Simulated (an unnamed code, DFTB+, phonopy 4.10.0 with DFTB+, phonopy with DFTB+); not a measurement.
# TlCl (Pm-3m): a ladder of cost for phonons, part 2 of 3

Aim: how near do cheap force models come to DFT for the phonons of TlCl (Pm-3m)?

unnamed code; DFT PBE, scalar-relativistic, plane waves, PAW (first level; the others are named where they enter).

So far. Step 2 (A probe with smearing): A gap of 2.1 eV opens on this mesh, so the crystal is taken as an insulator; the start stands at 1.3 GPa. Step 4 (Tight relaxation): The pressure is down to 2.6e-4 GPa, small enough for phonons.

The database entry behind the starting cell differs from later determinations by our own check (0.1 to 0.3 % short, probably kX units), so it need not match the best structure at ambient conditions.

### Step 5. Reference phonons by linear response

Linear response needs no supercell and no finite shift, so it serves as the reference. The response to a field is asked too, for the Born charges and infrared strengths. Its interpolated bands hold the LO-TO term, so only solved modes are compared with the displaced cells.

The input, input.yaml:

```yaml
crystal:
  lattice:
    - [3.8998372447, 0.0, 0.0]
    - [0.0, 3.8998372447, 0.0]
    - [0.0, 0.0, 3.8998372447]
  atoms:
    - { symbol: Tl, position: [0.0, 0.0, 0.0] }
    - { symbol: Cl, position: [0.5, 0.5, 0.5] }
kpoints:
  mp_grid: { grid: [9, 9, 9] }
hamiltonian:
  xc: pbe
scf:
  occupations: { method: fixed }
output:
  eigenvalues: true
phonons:
  method: dfpt
  dielectric: true
  rigid_motions: translations
  qmesh: [3, 3, 3]
  temperatures: { t_max: 1000, t_step: 50 }
  qpath:
    path:
      - [[0.0, 0.0, 0.0], [0.0, 0.5, 0.0], [0.5, 0.5, 0.0], [0.0, 0.0, 0.0], [0.5, 0.5, 0.5], [0.0, 0.5, 0.0]]
      - [[0.5, 0.5, 0.5], [0.5, 0.5, 0.0]]
    npoints: 12
```

On the command line:

```bash
dft run input.yaml --threads 2 --pin off --max-ram 5120MiB --backend cpu --events-out ev --progress --plain --runs-dir out
```

Numbers of over 12 decimals in the logs are rounded to 6 here.

The log of the run:

```text
[...]
Crystal: 2 atoms, lattice volume = 59.312 Å³
Basis set: ecut = 420 eV, 1189 PW (Γ), exchange–correlation on 54×54×54 points (8 copies of the dense FFT grid, shifted against one another)
Bands: 14, of which v1, the nominal top of the filled ones, is band 10 counted from 1 (9 counted from 0)
Symmetry: 48 space group operations
k-points: 75 of 729 (irreducible under 8 space group operations, time reversal used)
[...]
SCF iter   1: F=—  HF=-12525.610766 eV  |F-HF|=—  |Δ(HF+E_count)|=         —  Δρ=5.28e-4  dr2=2.06e-4  ethr=1.77e-3  ⟨swp⟩=4.1  Hψ=4726  notcnv=0  defer=91
[...]
SCF iter  10: F=-12525.609874 eV  HF=-12525.609874 eV  |F-HF|=2.00e-11  |Δ(HF+E_count)|=   1.70e-8  Δρ=1.68e-7  dr2=3.60e-11  ethr=1.00e-12  ⟨swp⟩=6.1  Hψ=6465  notcnv=0
SCF 1 converged in 10 iterations: F = -12525.609874 eV  dr2 = 3.60e-11
[...]
NSCF: frozen V_eff on 5 k-points
DFPT response loops at Γ: preconditioner auto → none (the input reference at scf.mixing.eps_inf says where Resta's filter doesn't serve); β = 0.50; Broyden in place of MSR1
── the response to a field inside a basis, on 10×10×10 k-points: an SCF that follows is theirs, and a resumed run solves both again ──
Bands: 11, of which v1, the nominal top of the filled ones, is band 10 counted from 1 (9 counted from 0)
k-points: 35 of 1000
[...]
Eigensolver: Dense (35 Hₖ)
SCF iter   1: F=—  HF=-12525.607651 eV  |F-HF|=—  |Δ(HF+E_count)|=         —  Δρ=7.98e-5  dr2=7.22e-7  ethr=1.00e-1
[...]
SCF iter   3: F=-12525.607653 eV  HF=-12525.607653 eV  |F-HF|=1.15e-8  |Δ(HF+E_count)|=   4.25e-7  Δρ=8.60e-6  dr2=2.95e-8  ethr=8.28e-10
SCF 1 converged in 3 iterations: F = -12525.607653 eV  dr2 = 2.95e-8
[...]
DFPT response loops at q = (0, 0, 0.333333) (fractional): preconditioner auto → Resta (q_TF=auto, 2.276 Å⁻¹)  ε∞=4.9 (no band partly filled); β = 1.00, the filter's whole step (`scf.mixing.beta` (0.50) is not read by the response loops at its default; to damp them type it under 1.00, their step now; it binds the ground state too); Broyden in place of MSR1
[...]
SCF converged after 10 iterations
Free energy (F): -12525.609874 eV
[...]
Internal energy: -12525.609874 eV  (E = F + TS)
E sigma→0 (E₀):  -12525.609874 eV
Fermi energy:    4.442737 eV
[...]
--- Band table (eV; the first three rows and the last of 75) ---
  k-point 0: bands = [... 6 lower, 0.1004, 3.2334, 3.2334, 3.2334, 12.1615, 12.1615, 12.1615, 12.4509]
  k-point 1: bands = [... 6 lower, 0.0133, 3.2756, 3.2756, 3.3125, 10.8989, 12.0352, 12.0352, 12.5282]
  k-point 2: bands = [... 6 lower, -0.2030, 3.3857, 3.3857, 3.5620, 9.3282, 11.7125, 11.7125, 12.7518]
  k-point 74: bands = [... 6 lower, 2.1207, 2.7416, 2.7507, 2.7507, 7.3890, 7.3890, 7.6955, 16.6443]
--- Phonons (Γ-DFPT): 2 representative perturbations + reference, on 75 of 729 k-points (Σ response iterations 6) ---
  k mesh reduced under 8 symmetry operations, with k and −k counted as one. Each operation leaves every solved perturbation unchanged. A smaller set is not considered because the run solves the response to a homogeneous field
  ASR residual: 1.293e-4 → 0.000e0 eV/Å²; symmetrization residual: 5.643e-6 eV/Å²
  ASR residual per site (eV/Å²): 2.76e-5 1.29e-4
  Γ frequencies (cm⁻¹): 0.00 0.00 0.00 18.72 18.72 18.72
  ε∞ (high-frequency dielectric tensor):
        5.051004     0.000000     0.000000
        0.000000     5.051004     0.000000
        0.000000     0.000000     5.051004
  ε⁰ (static dielectric tensor: ions relaxed, cell fixed):
      313.421029    -0.000000     0.000000
       -0.000000   313.421029    -0.000000
        0.000000    -0.000000   313.421029
  ε⁰ − ε∞ (ionic part):
      308.370025    -0.000000     0.000000
       -0.000000   308.370025    -0.000000
        0.000000    -0.000000   308.370025
  softest optical mode at Γ: 18.72 cm⁻¹; the repairs (sum rule, projections) moved no ω² at Γ by more than (1.12 cm⁻¹)²
  Born effective charges Z* (e; rows j = field, columns β = displacement):
    site 0:
         1.98389   -0.00000    0.00000
        -0.00000    1.98389    0.00000
         0.00000   -0.00000    1.98389
    site 1:
        -1.98389    0.00000    0.00000
         0.00000   -1.98389    0.00000
         0.00000    0.00000   -1.98389
  Z* charge neutrality: 1.221e-3 e pre-enforcement
  solved inside a basis spanned on kpoints, on 10×10×10 k-points, its susceptibility summed on 14×14×14: ε∞ is read to err by 1.5e-2, Z* by 1.5e-2 e (field_mesh: kpoints solves on kpoints); Z* is corrected for what the basis lacks
  optical modes at Γ without the LO–TO term, one row a degenerate level:
      ω (cm⁻¹)  modes    IR ((D/Å)²/amu)
         18.72      3             9.0171
  optical modes at Γ + LO–TO along q̂ = [1.0000, 0.0000, 0.0000]:
      ω (cm⁻¹)  modes    IR ((D/Å)²/amu)
         18.72      2             6.0114
        147.48      1             3.0057
  optical modes at Γ + LO–TO along q̂ = [0.0000, 1.0000, 0.0000]:
      ω (cm⁻¹)  modes    IR ((D/Å)²/amu)
         18.72      2             6.0114
        147.48      1             3.0057
  optical modes at Γ + LO–TO along q̂ = [0.0000, 0.0000, 1.0000]:
      ω (cm⁻¹)  modes    IR ((D/Å)²/amu)
         18.72      2             6.0114
        147.48      1             3.0057
--- Phonons (arbitrary-q DFPT): 4 irreducible q on the 3×3×3 mesh ---
  q = [0.0000, 0.0000, 0.0000] (star 1, of the zone-centre solve; hermiticity 2.90e-4, symmetrization 3.14e-11): 0.00 0.00 0.00 18.72 18.72 18.72
  q = [0.0000, 0.0000, 0.3333] (star 6, 4 solved perturbations in 720 linear systems a pass and spin channel, the states on 225 of 729 k-point pairs; hermiticity 6.34e-6, symmetrization 6.98e-12): -4.52 -4.52 56.67 58.65 58.65 151.84
[...]
q = [0.3333, 0.3333, 0.3333] (star 8, 2 solved perturbations on 405 of 729 k-point pairs; hermiticity 3.27e-6, symmetrization 8.99e-12): 34.29 34.29 38.45 93.72 101.76 101.76
  sum rule: each row above includes the acoustic sum rule's correction from the zone centre's row sums; it moved no ω² by more than (1.00 cm⁻¹)²
  mesh force constants: q→R imaginary residual 1.54e-16; ASR residual 1.293e-4 → 0.000e0 eV/Å²; symmetrization residual 8.882e-16 eV/Å²
  interpolated dispersion: 75 rows × 6 modes
  density of states and harmonic sums: on the 18×18×18 q-mesh, interpolated from the force constants of a 3×3×3 supercell (with the dipole–dipole term)
  largest difference from the sums on the solved wave vectors: F 2.44e-1 eV, S 3.03e-4 and C_V 5.85e-5 eV/K
  zero-point energy: 0.021607 eV/cell   skipped modes (ω ≤ 0): 83, of them read as no rigid motion or as one in doubt: 80 (3.205e-1 modes/cell left out, lowest -16.29 cm⁻¹)   left out of the sums: 5.35e-2 of the cell's modes: C_V's classical limit lies that fraction below 3 k_B per atom; for a crystal, a wire or a layer, F and S can be off by more, and a phonons.interpolated_qmesh denser along its periods is the remedy for the sampling
```

It took 1.8 min on 2 threads of Intel Xeon Platinum 8488C (Sapphire Rapids), shared host; peak memory 1.1 GiB; 3.5 min of CPU time.

Worked out from the results:

- gap on the k-mesh: 2.450 eV
- sum-rule residual before enforcement: 1.29e-4 eV/Å²
- miss of the charge sum rule: 0.001221 e
- estimated error of the dielectric tensor: 0.01455
- estimated error of the Born charges: 0.01477 e
- lowest frequency on the path: -16.29 cm⁻¹
- share of modes beyond 3i cm⁻¹ on the dense interpolated mesh: 0.0486
- highest optical zone-centre mode (no LO-TO term): 18.72 cm⁻¹
- lowest optical zone-centre mode: 18.72 cm⁻¹
- mean high-frequency dielectric constant: 5.051
- largest Born charge in size (third of the trace): 1.984 e
- mean static dielectric constant: 313.4
- highest mode moved by the LO-TO term: 147.5 cm⁻¹
- lowest mode on the q mesh (acoustic ones at the zone centre apart): -12.73 cm⁻¹

Frequencies (cm⁻¹) at each irreducible wavevector; negative means imaginary. Frequencies by wavevector:

| q (fractions) | star | mode 1 | mode 2 | mode 3 | mode 4 | mode 5 | mode 6 |
| --- | --- | --- | --- | --- | --- | --- | --- |
| 0 0 0 | 1 | 0 | 0 | 0 | 18.72 | 18.72 | 18.72 |
| 0 0 0.3333 | 6 | -4.52 | -4.52 | 56.67 | 58.65 | 58.65 | 151.8 |
| 0 0.3333 0.3333 | 12 | -12.73 | 35.89 | 47.79 | 52.85 | 70.56 | 115.4 |
| 0.3333 0.3333 0.3333 | 8 | 34.29 | 34.29 | 38.45 | 93.72 | 101.8 | 101.8 |

No LO-TO term; unit eigenvectors of the mass-weighted matrix. The modes at Γ (shares of kinetic energy by element, %):

| mode | frequency (cm⁻¹) | symmetry | Tl % | Cl % |
| --- | --- | --- | --- | --- |
| 1 | 0.0 | T1u | 85 | 15 |
| 2 | 0.0 | T1u | 85 | 15 |
| 3 | 0.0 | T1u | 85 | 15 |
| 4 | 18.7 | T1u | 15 | 85 |
| 5 | 18.7 | T1u | 15 | 85 |
| 6 | 18.7 | T1u | 15 | 85 |

Displacements in mode 6 (18.7 cm⁻¹), the largest set to 1:
```
Tl1  0.01  0.01 -0.17
Cl2 -0.04 -0.04  1.00
```

Transverse modes. Lines of the infrared spectrum (strongest = 100):

| position (cm⁻¹) | label | IR intensity ((D/Å)²/amu), degenerate modes summed, relative |
| --- | --- | --- |
| 19 | T1u | 100 |

The lowest mode on the 3×3×3 mesh, acoustic ones at Γ apart, is imaginary, 13i cm⁻¹.

### Step 6. Displaced cells, DFTB+ GFN1-xTB

Moving one atom of a 3×3×3 supercell by 0.02 Å and reading all forces gives a row of force constants; symmetry keeps the number of cells small. Extended tight binding keeps a minimal basis and fitted matrix elements, to save cost against DFT; its parameters were fitted to molecules.

This step: GFN1-xTB tight binding, periodic (DFTB+ 25.1).

The input, forces.py:

```python
import os
import numpy as np
from ase.io import read, write
from ase.units import Rydberg
from ase.calculators.dftb import Dftb
from glob import glob

def calculator(label):
    return Dftb(label=label, directory=label, kpts={'size': (3, 3, 3), 'gamma': True}, Hamiltonian_='xTB', Hamiltonian_Method='GFN1-xTB', Hamiltonian_SCCTolerance=1e-8, Hamiltonian_MaxSCCIterations=200, Hamiltonian_Filling='Fermi { Temperature [K] = 300 }', Hamiltonian_Mixer='Broyden { MixingParameter = 0.1 }')

forces = []
for name in sorted(glob('POSCAR-*')):
    atoms = read(name, format='vasp')
    atoms.calc = calculator(name.replace('POSCAR', 'disp'))
    forces.append(atoms.get_forces())
    print(name, 'energy', round(atoms.get_potential_energy(), 6), 'eV  largest force', round(float(abs(forces[-1]).max()), 5), 'eV/A', flush=True)
np.save('forces.npy', np.array(forces))
```

The input, POSCAR:

```
Tl Cl
 1.0000000000000000
     3.8998372447159912    0.0000000000000000    0.0000000000000000
     0.0000000000000000    3.8998372447159912    0.0000000000000000
     0.0000000000000000    0.0000000000000000    3.8998372447159912
 Tl  Cl 
   1   1
Direct
  0.0000000000000000 -0.0000000000000000 -0.0000000000000000
  0.4999999999999999  0.4999999999999999  0.4999999999999999
```

The input, displace.py:

```python
import phonopy
from phonopy.interface.calculator import read_crystal_structure, write_supercells_with_displacements
cell, info = read_crystal_structure('POSCAR', interface_mode='vasp')
ph = phonopy.Phonopy(cell, supercell_matrix=[3, 3, 3], primitive_matrix='P')
ph.generate_displacements(distance=0.02)
write_supercells_with_displacements('vasp', ph.supercell, ph.supercells_with_displacements)
ph.save('phonopy_disp.yaml')
print(len(ph.supercells_with_displacements), 'displaced supercells of', len(ph.supercell), 'atoms')
```

On the command line:

```bash
python displace.py
OMP_NUM_THREADS=2 python forces.py
```

The log of the run:

```text
POSCAR-001 energy -4106.864641 eV  largest force 0.01336 eV/A
POSCAR-002 energy -4106.86446 eV  largest force 0.03201 eV/A
```

The largest force components lie between 0.013 and 0.032 eV/Å.

### Step 7. Force constants by phonopy, DFTB+ GFN1-xTB

Forces over shifts give the constants, symmetry fills in the rest, and the drift of the forces is removed so that the acoustic modes vanish at Γ. Only wavevectors that fit the supercell are exact.

The input, phonons.py:

```python
import numpy as np
import phonopy

ph = phonopy.load('phonopy_disp.yaml', produce_fc=False, is_nac=False)
f = np.load('forces.npy')
ph.forces = f - f.mean(axis=1, keepdims=True)
ph.produce_force_constants()
ph.symmetrize_force_constants()
ph.run_mesh([3, 3, 3], is_gamma_center=True)
m = ph.get_mesh_dict()
for q, w, x in zip(m['qpoints'], m['weights'], m['frequencies']):
    print('q', np.round(q, 4), 'weight', w, 'THz', np.round(x, 3))
ph.run_mesh([15, 15, 15], is_gamma_center=True)
ph.run_thermal_properties(temperatures=[100, 300], cutoff_frequency=0.05)
for t, F, S, C in zip(*ph.thermal_properties.thermal_properties):
    print(f'T {t:.0f} K  F {F:.3f} kJ/mol  S {S:.3f} J/K/mol  Cv {C:.3f} J/K/mol')
```

On the command line:

```bash
python phonons.py
```

The log of the run:

```text
<dir> DeprecationWarning: get_mesh_dict() is deprecated. Use the mesh property to access the Mesh result object; its qpoints, weights, frequencies, eigenvectors, and group_velocities attributes replace the dict keys.
  m = ph.get_mesh_dict()
q [0. 0. 0.] weight 1 THz [-0.    -0.    -0.     1.361  1.361  1.361]
q [0.3333 0.     0.    ] weight 6 THz [0.438 0.438 1.721 2.631 2.631 5.816]
q [0.3333 0.3333 0.    ] weight 12 THz [-0.337  0.261  1.342  2.039  2.532  4.255]
q [0.3333 0.3333 0.3333] weight 8 THz [0.132 0.132 1.049 3.305 3.403 3.403]
T 100 K  F -1.037 kJ/mol  S 58.873 J/K/mol  Cv 38.309 J/K/mol
T 300 K  F -18.059 kJ/mol  S 103.955 J/K/mol  Cv 42.510 J/K/mol
```

Numbers from this step:

| Property | Result |
| --- | --- |
| share of modes beyond 3i cm⁻¹ on the dense interpolated mesh | 0.1294 |
| lowest frequency on the path | -29.24 cm⁻¹ |
| highest optical zone-centre mode (no LO-TO term) | 45.41 cm⁻¹ |
| lowest optical zone-centre mode | 45.41 cm⁻¹ |
| lowest mode on the q mesh (acoustic ones at the zone centre apart) | -11.25 cm⁻¹ |

No LO-TO term; unit eigenvectors of the mass-weighted matrix. The modes at Γ (shares of kinetic energy by element, %):

| mode | frequency (cm⁻¹) | symmetry | Tl % | Cl % |
| --- | --- | --- | --- | --- |
| 1 | 0.0 | T1u | 85 | 15 |
| 2 | 0.0 | T1u | 85 | 15 |
| 3 | 0.0 | T1u | 85 | 15 |
| 4 | 45.4 | T1u | 15 | 85 |
| 5 | 45.4 | T1u | 15 | 85 |
| 6 | 45.4 | T1u | 15 | 85 |

Frequencies (cm⁻¹) at each irreducible wavevector; negative means imaginary. Frequencies by wavevector:

| q (fractions) | star | mode 1 | mode 2 | mode 3 | mode 4 | mode 5 | mode 6 |
| --- | --- | --- | --- | --- | --- | --- | --- |
| 0 0 0 | 1 | 0 | 0 | 0 | 45.41 | 45.41 | 45.41 |
| 0.3333 0 0 | 6 | 14.61 | 14.61 | 57.39 | 87.75 | 87.75 | 194 |
| 0.3333 0.3333 0 | 12 | -11.25 | 8.69 | 44.77 | 68.02 | 84.47 | 141.9 |
| 0.3333 0.3333 0.3333 | 8 | 4.4 | 4.4 | 34.99 | 110.2 | 113.5 | 113.5 |

Phonopy, no LO-TO term. The phonon branches at the labelled points (cm⁻¹):

| point | branch 1 | branch 2 | branch 3 | branch 4 | branch 5 | branch 6 |
| --- | --- | --- | --- | --- | --- | --- |
| Γ | 0 | 0 | 0 | 45 | 45 | 45 |
| halfway | 14 | 14 | 44 | 76 | 76 | 161 |
| X | 15 | 15 | 70 | 98 | 98 | 221 |
| halfway | 10 | 17 | 47 | 79 | 89 | 159 |
| M | -29 | -29 | -6 | 55 | 55 | 78 |
| halfway | -21 | 12 | 51 | 76 | 82 | 162 |
| Γ | 0 | 0 | 0 | 45 | 45 | 45 |
| halfway | -8 | -8 | 49 | 96 | 96 | 138 |
| R | 20 | 20 | 20 | 137 | 137 | 137 |
| halfway | -15 | 25 | 31 | 74 | 115 | 134 |
| X | 15 | 15 | 70 | 98 | 98 | 221 |
| jump to R | 20 | 20 | 20 | 137 | 137 | 137 |
| halfway | 14 | 14 | 14 | 102 | 102 | 112 |
| M | -29 | -29 | -6 | 55 | 55 | 78 |

The phonon branches as a text plot (rows in cm⁻¹):

```
    216 |      ***                                      **
    206 |     *   *                                    *
    195 |
    185 |
    174 |    *     *                                  *
    164 |   *
    153 |                   **                       *
    143 |           *      *  *       **
    133 |                            *  *   ******  *     **
    122 |  *         *    *    *         * ***  ****        *
    112 |                                 **     *  **      **
    101 |      ***                  *    *        *   ****   **
     91 |     *  ****    *      *      **              **
     80 |   **     * *********        *            *          ***
     70 | *    ***  *** *  ** **   * *              ******
     59 |  *  *   **  *****    ***  *                          **
     49 |** **             ***   ***  ***             *
     39 |           *     *   **     *   **          *
     28 |  *         *   *      *   *      ***    *****
     18 | * **********       **  * *        *******    *******
      7 |***       ***    ***  ***        **     *     *      *
     -3 |             ****        *     **        *           ***
    -14 |             * * ***    * *****           ****
    -24 |             ****   ****                              **
         Γ      X      M          Γ            R        X|R     M
```

The phonon density of states has structure finer than the step of the table below, so its rows give means over 5 cm⁻¹, whole bins alone (the curve runs from -37.7 to 237 cm⁻¹). Peaks (cm⁻¹: height): Cl 79.7: 0.0569, 119.4: 0.0325, 152.1: 0.0160; Tl -10.0: 0.0573, 14.1: 0.0833, 48.6: 0.0430.

Phonopy on the run's constants, 15x15x15 mesh, Gaussian sigma 2.0 cm-1. Table of phonon density of states by wavenumber; means over each step; values in 1/cm⁻¹/cell:

| wavenumber (cm⁻¹) | Cl | Tl |
| --- | --- | --- |
| -35 | 1.7e-6 | 5.1e-6 |
| -30 | 2.3e-4 | 7.2e-4 |
| -25 | 0.00130 | 0.00586 |
| -20 | 0.00220 | 0.0128 |
| -15 | 0.00244 | 0.0299 |
| -10 | 0.00163 | 0.0536 |
| -5 | 8.9e-4 | 0.0389 |
| 0 | 3.5e-4 | 0.0180 |
| 5 | 7.7e-4 | 0.0347 |
| 10 | 0.00158 | 0.0722 |
| 15 | 0.00171 | 0.0781 |
| 20 | 0.00111 | 0.0531 |
| 25 | 9.4e-4 | 0.0248 |
| 30 | 0.00140 | 0.0176 |
| 35 | 0.00119 | 0.0160 |
| 40 | 0.00180 | 0.0204 |
| 45 | 0.00268 | 0.0314 |
| 50 | 0.00376 | 0.0363 |
| 55 | 0.00414 | 0.0153 |
| 60 | 0.00815 | 0.00900 |
| 65 | 0.0127 | 0.00777 |
| 70 | 0.0254 | 0.00590 |
| 75 | 0.0442 | 0.00643 |
| 80 | 0.0539 | 0.00520 |
| 85 | 0.0529 | 0.00227 |
| 90 | 0.0499 | 0.00107 |
| 95 | 0.0411 | 4.8e-4 |
| 100 | 0.0337 | 3.4e-4 |
| 105 | 0.0244 | 2.7e-4 |
| 110 | 0.0215 | 2.2e-4 |
| 115 | 0.0163 | 1.4e-4 |
| 120 | 0.0279 | 2.4e-4 |
| 125 | 0.0206 | 1.5e-4 |
| 130 | 0.0132 | 7.7e-5 |
| 135 | 0.00916 | 5.8e-5 |
| 140 | 0.0103 | 9.8e-5 |
| 145 | 0.0114 | 6.6e-5 |
| 150 | 0.0155 | 5.0e-5 |
| 155 | 0.0131 | 3.2e-5 |
| 160 | 0.00893 | 2.0e-5 |
| 165 | 0.0116 | 7.3e-5 |
| 170 | 0.00913 | 6.0e-5 |
| 175 | 0.00642 | 2.1e-5 |
| 180 | 0.00653 | 2.7e-5 |
| 185 | 0.00394 | 2.4e-5 |
| 190 | 0.00409 | 3.1e-5 |
| 195 | 0.00416 | 2.2e-5 |
| 200 | 0.00332 | 6.5e-6 |
| 205 | 0.00237 | 1.0e-5 |
| 210 | 0.00205 | 4.9e-6 |
| 215 | 0.00157 | 0 |
| 220 | 5.2e-4 | 0 |
| 225 | 5.1e-5 | 0 |
| 230 | 0 | 0 |

The thermal lines of the log leave the imaginary modes out and are not taken as results.

The highest mode goes from 152 cm⁻¹ in the first level to 221 cm⁻¹ in the same cell, which was relaxed with PBE and not with GFN1-xTB.

### Step 8. The two compared: unnamed-code PBE and DFTB+ GFN1-xTB

Modes are matched by rank at each shared wavevector, so modes of unlike symmetry can be paired where their order differs.

Numbers from this step:

* root-mean-square difference: 22.43 cm⁻¹
* largest difference: 42.15 cm⁻¹

The 12 of 21 modes that differ most. Frequencies side by side:

| q (reciprocal lattice) | mode | unnamed-code PBE (cm⁻¹) | DFTB+ GFN1-xTB (cm⁻¹) |
| --- | --- | --- | --- |
| 0 0 0 | 4 | 18.72 | 45.41 |
| 0 0 0 | 5 | 18.72 | 45.41 |
| 0 0 0 | 6 | 18.72 | 45.41 |
| 0 0 0.3333 | 1 | -4.52 | 14.61 |
| 0 0 0.3333 | 2 | -4.52 | 14.61 |
| 0 0 0.3333 | 4 | 58.65 | 87.75 |
| 0 0 0.3333 | 5 | 58.65 | 87.75 |
| 0 0 0.3333 | 6 | 151.8 | 194 |
| 0 0.3333 0.3333 | 2 | 35.89 | 8.69 |
| 0 0.3333 0.3333 | 6 | 115.4 | 141.9 |
| 0.3333 0.3333 0.3333 | 1 | 34.29 | 4.4 |
| 0.3333 0.3333 0.3333 | 2 | 34.29 | 4.4 |

Differences on the mesh leave out the acoustic modes at Γ and count each listed wavevector once.

The largest difference on the solved modes is 42.1 cm⁻¹, 28 % of the first level's highest frequency, between 152 and 194 cm⁻¹ as paired by rank.

(Continued in part 3 of 3.)

[Host names and launcher messages were left out of these logs when they were recorded.]

[Logs are printed without paths, hosts, clocks, repeated set-up lines and the standing remarks that a program may print on its own settings, such as how far it seeks lower states.]

[Hosts, paths, dates, database ids (printed as entryN), source tags and the programs' standing remarks are cut or masked in the printed files.]
